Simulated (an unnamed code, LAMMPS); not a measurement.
**What do other settings change for aqueous N(CH3)4+ and F-, 1.6 mol of salt per kg of water at 280 K (612 atoms)?**

Density of this cell: 1.00 g/cm³. The cell holds 612 atoms: 20 C, 5 N, 408 H, 174 O and 5 F. Cell: a = 18.131 Å, b = 18.131 Å, c = 18.131 Å, α = 90.0°, β = 90.0°, γ = 90.0°. 174 H2O, 5 N(CH3)4+, 5 F- placed at random, at 1 g/cm³; overlaps pushed apart, then 10 ps at 420 K with Joung-Cheatham ions (J. Phys. Chem. B 112, 9020 (2008)); MMFF94 bonds, angles, torsions, charges and radii (Halgren, J. Comput. Chem. 17, 490 (1996)) in harmonic and 12-6 forms; SPC/E water (Berendsen, Grigera and Straatsma, J. Phys. Chem. 91, 6269 (1987)). Snapshot after 20 ps at 280 K and fixed volume.

Geometry: as in the input.

Reference run: Kohn-Sham DFT, PBE+D3(BJ), PAW (set soft_2), plane waves (unnamed code), cutoff 420 eV, Γ point, fermi-dirac smearing of 0.05 eV.

| Item | Value |
| --- | --- |
| r.m.s. force component | 0.5574 eV/Å |
| pressure | -1.972 GPa |
| gap (highest filled to lowest empty level) | 3.584 eV |
| SCF cycles | 10 |
| time | 5.7 s on 1 × NVIDIA GB200 with 32 threads of Arm Neoverse V2, shared host |

Q: Estimate how much each variant changes the results, and its time and memory.
- functional HSE06+D3(BJ)
- functional r2SCAN+D3(BJ) (500 eV)
- functional LDA (no dispersion)
- functional HSE06+D3(BJ), support functions
- functional PBE0+D3(BJ)
- functional PBEsol+D3(BJ)
- functional B3LYP+D3(BJ)
- functional PBE0+D3(BJ), support functions

Each row is set against the plane-wave reference (Kohn-Sham DFT, PBE+D3(BJ), PAW (set soft_2), plane waves; r.m.s. force component 0.557 eV/Å). Times are for 1 × NVIDIA GB200 with 32 threads of Arm Neoverse V2, shared host. The reference's time includes grids, which some other runs skip.

```tsv
run	Δ force, r.m.s. (meV/Å)	share of r.m.s. force (%)	Δ pressure (GPa)	Δ gap (eV)	cycles	time	host memory (GiB)
reference	-	-	-	-	10	5.7 s	2.3
functional HSE06+D3(BJ)	333	59.7	-2.16	1.86	18	2.4 min	38
functional r2SCAN+D3(BJ) (500 eV)	253	45.3	-1.94	0.601	10	8.5 s	2.8
functional LDA (no dispersion)	199	35.7	-1.16	-0.324	11	5.3 s	2.2
functional HSE06+D3(BJ), support functions	343	61.6	-2.23	1.86	16	44 s	6.8
functional PBE0+D3(BJ)	334	59.9	-2.27	2.63	19	2.4 min	38
functional PBEsol+D3(BJ)	115	20.6	-0.350	-0.0655	10	5.2 s	2.2
functional B3LYP+D3(BJ)	309	55.5	-1.85	2.08	26	2.4 min	38
functional PBE0+D3(BJ), support functions	344	61.7	-2.34	2.63	30	68 s	7.0
```

Among the changes of functional, dispersion, potentials or spin set against this reference that can be judged, functional PBE0+D3(BJ) moves the forces most, by 334 meV/Å r.m.s. (60 %). Left aside here: functional HSE06+D3(BJ), support functions (343 meV/Å) and functional PBE0+D3(BJ), support functions (344 meV/Å). The gap changes by +1.86 eV with HSE06 (besides, the parameters of the dispersion term change with the functional). 

[Logs are printed without paths, hosts, clocks, repeated set-up lines and the standing remarks that a program may print on its own settings, such as how far it seeks lower states.]

[Hosts, paths, dates, database ids (printed as entryN), source tags and the programs' standing remarks are cut or masked in the printed files.]

[The MMFF94 radii named for the starting cell were scaled by 0.96; in molecules described by MMFF94, hydrogen bound to N, O or S took a small fixed 12-6 site in their place.]
